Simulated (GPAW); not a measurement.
# CdS (Hawleyite): second-harmonic generation and kin

How strongly does CdS (Hawleyite) double the frequency of light?

Program: GPAW 26.7.0. Level of theory: DFT, LDA, plane-wave PAW (GPAW data sets), scalar-relativistic, independent-particle second-harmonic generation. Results are calculated unless marked as measured.

This is a report of a sequence of runs, with most program output left out.

### 1. The starting structure

Symmetry: F-43m, No. 216, cubic system. The conventional cell has a = 5.833 Å, b = 5.833 Å, c = 5.833 Å, α = 90.00°, β = 90.00°, γ = 90.00°. Nearest to Cd lie 4 S at 2.53 Å. S has 4 Cd at 2.53 Å nearest. Farther neighbours and most contacts between anions are not listed.

Structure file:

```cif
data_structure
_symmetry_space_group_name_H-M 'F-43m'
_symmetry_Int_Tables_number 216
_cell_length_a 5.8330
_cell_length_b 5.8330
_cell_length_c 5.8330
_cell_angle_alpha 90.000
_cell_angle_beta 90.000
_cell_angle_gamma 90.000
_cell_volume 198.46
loop_
_atom_site_label
_atom_site_type_symbol
_atom_site_symmetry_multiplicity
_atom_site_Wyckoff_symbol
_atom_site_fract_x
_atom_site_fract_y
_atom_site_fract_z
_atom_site_occupancy
Cd1 Cd 4 a 0.00000 0.00000 0.00000 1
S1 S 4 c 0.25000 0.25000 0.25000 1
```

### 2. Ground state

First the ground state: is it a metal or has it a gap?

This step: DFT, LDA, plane-wave PAW (GPAW data sets), scalar-relativistic, ground state (GPAW 26.7.0).

Contents of gs.py:

```python
from ase import Atoms
from ase.dft.bandgap import bandgap
from gpaw import GPAW, PW, FermiDirac

atoms = Atoms(['Cd', 'S'],
              cell=[[0.000000000000, 2.916500000000, 2.916500000000],
                    [2.916500000000, 0.000000000000, 2.916500000000],
                    [2.916500000000, 2.916500000000, 0.000000000000]],
              scaled_positions=[[0.000000000000, 0.000000000000, 0.000000000000],
                                [0.750000000000, 0.750000000000, 0.750000000000]],
              pbc=[True, True, True])
atoms.calc = GPAW(mode=PW(500), xc='LDA', kpts={'size': (7, 7, 7), 'gamma': True},
                  occupations=FermiDirac(0.05), maxiter=150, txt='gs.txt')
print('energy (eV)', atoms.get_potential_energy())
print('Fermi level (eV)', atoms.calc.get_fermi_level())
print('valence electrons', atoms.calc.get_number_of_electrons())
print('gap (eV)', bandgap(atoms.calc, output=None)[0])
print('direct gap (eV)', bandgap(atoms.calc, direct=True, output=None)[0])
atoms.calc.write('gs.gpw')
```

Command:

```bash
OMP_NUM_THREADS=1 python gs.py
```

Wall time 7.5 s (1 thread of Arm Neoverse V1, shared host); peak memory 0.16 GiB.

Read-outs, printed or worked out from the files:

* energy: -7.599 eV
* Fermi energy: 3.784 eV
* gap on the k-mesh: 0.8469 eV
* direct gap on the mesh: 0.8469 eV
* electrons: 18

There is a gap, 0.85 eV on this mesh (points off the mesh can give less).

### 3. Momentum matrix elements

Second-order sums need momentum matrix elements between all pairs of bands on a mesh that isn't folded by the point group.

This step: DFT, LDA, plane-wave PAW (GPAW data sets), scalar-relativistic, bands at fixed density, momentum matrix elements (GPAW 26.7.0).

Contents of nlo.py:

```python
from ase.dft.bandgap import bandgap
from gpaw import GPAW, FermiDirac
from gpaw.nlopt.matrixel import make_nlodata

calc = GPAW('gs.gpw').fixed_density(kpts={'size': (10, 10, 10), 'gamma': False}, nbands=25, convergence={'bands': 19},
                                    occupations=FermiDirac(0.001), symmetry={'point_group': False, 'time_reversal': True}, txt='nlo.txt')
print('gap (eV)', bandgap(calc, output=None)[0])
print('direct gap (eV)', bandgap(calc, direct=True, output=None)[0])
print('top band over the Fermi level (eV)', min(calc.get_eigenvalues(kpt=k)[18] for k in range(len(calc.get_ibz_k_points()))) - calc.get_fermi_level())
calc.write('nlo.gpw', mode='all')
make_nlodata('nlo.gpw', ni=0, nf=19).write('mml.npz')
```

Command:

```bash
OMP_NUM_THREADS=1 python nlo.py
```

Elapsed: 4.5 min, on 1 thread; peak memory 0.6 GiB.

Numbers from this step:

* direct gap on the mesh: 1.124 eV

### 4. Second-harmonic generation

χ(2) couples two photons to one and vanishes in a crystal with a centre of inversion.

This step: DFT, LDA, plane-wave PAW (GPAW data sets), scalar-relativistic, independent-particle second-harmonic generation (GPAW 26.7.0).

Contents of shg.py:

```python
import numpy as np
from gpaw.mpi import world
from gpaw.nlopt.basic import NLOData
from gpaw.nlopt.shg import get_shg

nlodata = NLOData.load('mml.npz', comm=world)
w = np.linspace(0.05, 6, 121)
for pol in ['xyz']:
    x = get_shg(nlodata, freqs=w, eta=0.05, pol=pol, eshift=0.5, gauge='lg', out_name=f'shg_{pol}.npy')
    np.savetxt(f'shg_{pol}.txt', np.c_[w, x[1].real * 1e12, x[1].imag * 1e12], fmt='%.5g', header='eV, Re and Im chi(2) in pm/V')
```

Command:

```bash
OMP_NUM_THREADS=1 python shg.py
```

It took 21 s on 1 thread; peak memory 0.12 GiB.

Read-outs, printed or worked out from the files:

| Quantity | Value |
| --- | --- |
| largest chi(2) component at low energy | 55.86 pm/V |
| largest chi(2) at a resonance | 567.8 pm/V |

The |χ(2)(−2ω;ω,ω)|, xyz by pump photon energy:

```
pump photon energy (eV)  |χ(2)(−2ω;ω,ω)|, xyz (pm/V)
                   0.25                         58.3
                   0.50                         68.5
                   0.75                          113
                   1.00                         98.9
                   1.25                         64.9
                   1.50                         74.8
                   1.75                         79.1
                   2.00                          115
                   2.25                          115
                   2.50                         70.2
                   2.75                         83.7
                   3.00                          139
                   3.25                          161
                   3.50                          229
                   3.75                          494
                   4.00                          333
                   4.25                          137
                   4.50                         95.3
                   4.75                         37.9
                   5.00                         49.2
                   5.25                         67.8
                   5.50                         31.2
                   5.75                          104
                   6.00                          125
```

### 5. Shift current

Without inversion, absorption moves charge within the cell, which gives a direct current under uniform light.

This step: DFT, LDA, plane-wave PAW (GPAW data sets), scalar-relativistic, independent-particle shift current (GPAW 26.7.0).

Contents of shift.py:

```python
import numpy as np
from ase.units import Ha
from gpaw.mpi import world
from gpaw.nlopt.basic import NLOData
from gpaw.nlopt.shift import get_shift

nlodata = NLOData.load('mml.npz', comm=world)
w = np.linspace(0.0, 8, 121)
for pol in ['xyz']:
    x = get_shift(nlodata, freqs=w, eta=0.2, pol=pol, eshift=0.5 / Ha, Etol=0.01, out_name=f'shift_{pol}.npy')
    np.savetxt(f'shift_{pol}.txt', np.c_[w, x[1].real * 1e6], fmt='%.5g', header='eV, sigma in uA/V^2')
```

Command:

```bash
OMP_NUM_THREADS=1 python shift.py
```

Wall time 1.4 s (1 thread); peak memory 0.12 GiB.

Read-outs, printed or worked out from the files:

| Property | Result |
| --- | --- |
| largest shift conductivity in size | 21.31 uA/V² |

The shift-current conductivity, xyz by photon energy:

```
photon energy (eV)  shift-current conductivity, xyz (uA/V²)
              0.00                                        0
              0.25                                   0.0517
              0.50                                    0.111
              0.75                                    0.188
              1.00                                    0.312
              1.25                                    0.586
              1.50                                     1.44
              1.75                                     1.88
              2.00                                     2.18
              2.25                                     2.68
              2.50                                     2.55
              2.75                                     2.88
              3.00                                     3.82
              3.25                                     3.85
              3.50                                     4.20
              3.75                                     6.78
              4.00                                     7.22
              4.25                                     7.58
              4.50                                     7.91
              4.75                                     7.15
              5.00                                     6.57
              5.25                                     6.46
              5.50                                     7.59
              5.75                                     10.2
              6.00                                     13.7
              6.25                                     12.7
              6.50                                     12.0
              6.75                                     12.9
              7.00                                     14.4
              7.25                                     15.3
              7.50                                     19.4
              7.75                                     20.6
              8.00                                     20.8
```

### 6. Scissors in SHG of 1.5 eV

The gap is opened by hand; the transitions move up and the static response falls.

This step: DFT, LDA, plane-wave PAW (GPAW data sets), scalar-relativistic, independent-particle second-harmonic generation (GPAW 26.7.0).

Contents of shg.py:

```python
import numpy as np
from gpaw.mpi import world
from gpaw.nlopt.basic import NLOData
from gpaw.nlopt.shg import get_shg

nlodata = NLOData.load('mml.npz', comm=world)
w = np.linspace(0.05, 6, 121)
for pol in ['xyz']:
    x = get_shg(nlodata, freqs=w, eta=0.2, pol=pol, eshift=1.5, gauge='lg', out_name=f'shg_{pol}.npy')
    np.savetxt(f'shg_{pol}.txt', np.c_[w, x[1].real * 1e12, x[1].imag * 1e12], fmt='%.5g', header='eV, Re and Im chi(2) in pm/V')
```

Command:

```bash
OMP_NUM_THREADS=1 python shg.py
```

Elapsed: 21 s, on 1 thread; peak memory 0.12 GiB.

Read-outs, printed or worked out from the files:

| Item | Value |
| --- | --- |
| largest chi(2) component at low energy | 31.74 pm/V |
| largest chi(2) at a resonance | 153.2 pm/V |

Table of |χ(2)(−2ω;ω,ω)|, xyz by pump photon energy:

pump photon energy (eV), |χ(2)(−2ω;ω,ω)|, xyz (pm/V) and a bar from the least value:
```
      0.2         32 #
      0.4         33 #
      0.6         35 ##
      0.8         39 ###
      1.0         45 ####
      1.2         53 ######
      1.4         56 #######
      1.6         56 #######
      1.8         53 ######
      2.0         58 #######
      2.2         60 ########
      2.4         70 ##########
      2.6         71 ##########
      2.8         73 ###########
      3.0         67 #########
      3.2         63 ########
      3.4         80 ############
      3.6        107 ###################
      3.8        131 #########################
      4.0        131 #########################
      4.2        139 ###########################
      4.4        153 ##############################
      4.6        123 #######################
      4.8         82 #############
      5.0         63 ########
      5.2         46 ####
      5.4         42 ###
      5.6         33 #
      5.8         28 
      6.0         39 ###
```

The low-energy χ(2) xyz goes from 55.9 to 31.7 pm/V, at about the same cost with the bands' step included (this step alone took 21 s, against 21 s).

### 7. Outcome

| Item | Value |
| --- | --- |
| largest chi(2) component at low energy (second-harmonic generation, xyz, scissors 0.5 eV) | 55.9 pm/V |
| largest shift conductivity in size (shift current, scissors 0.5 eV) | 21.3 uA/V² |
| largest chi(2) component at low energy (scissors in SHG of 1.5 eV, xyz) | 31.7 pm/V |

What this shows: χ(2) at low energy, read on the largest component that both runs hold, moves in “scissors in SHG of 1.5 eV” (-43 %). The largest component at low energy is 55.9 pm/V with a scissors shift of 0.5 eV; the highest resonance of the components run reaches 568 pm/V on the program's fine grid, a height that hangs on mesh and broadening. Heights and fine structure depend on the k-mesh and the broadening typed. These are independent-particle sums without local fields or excitons; the scissors shift is typed, and χ(2) falls as the gap grows.

[Machine, clock and banner lines and Python warnings are left out of the logs.]

[Logs are printed without paths, hosts, clocks, repeated set-up lines and the standing remarks that a program may print on its own settings, such as how far it seeks lower states.]

[Hosts, paths, dates, database ids (printed as entryN), source tags and the programs' standing remarks are cut or masked in the printed files.]
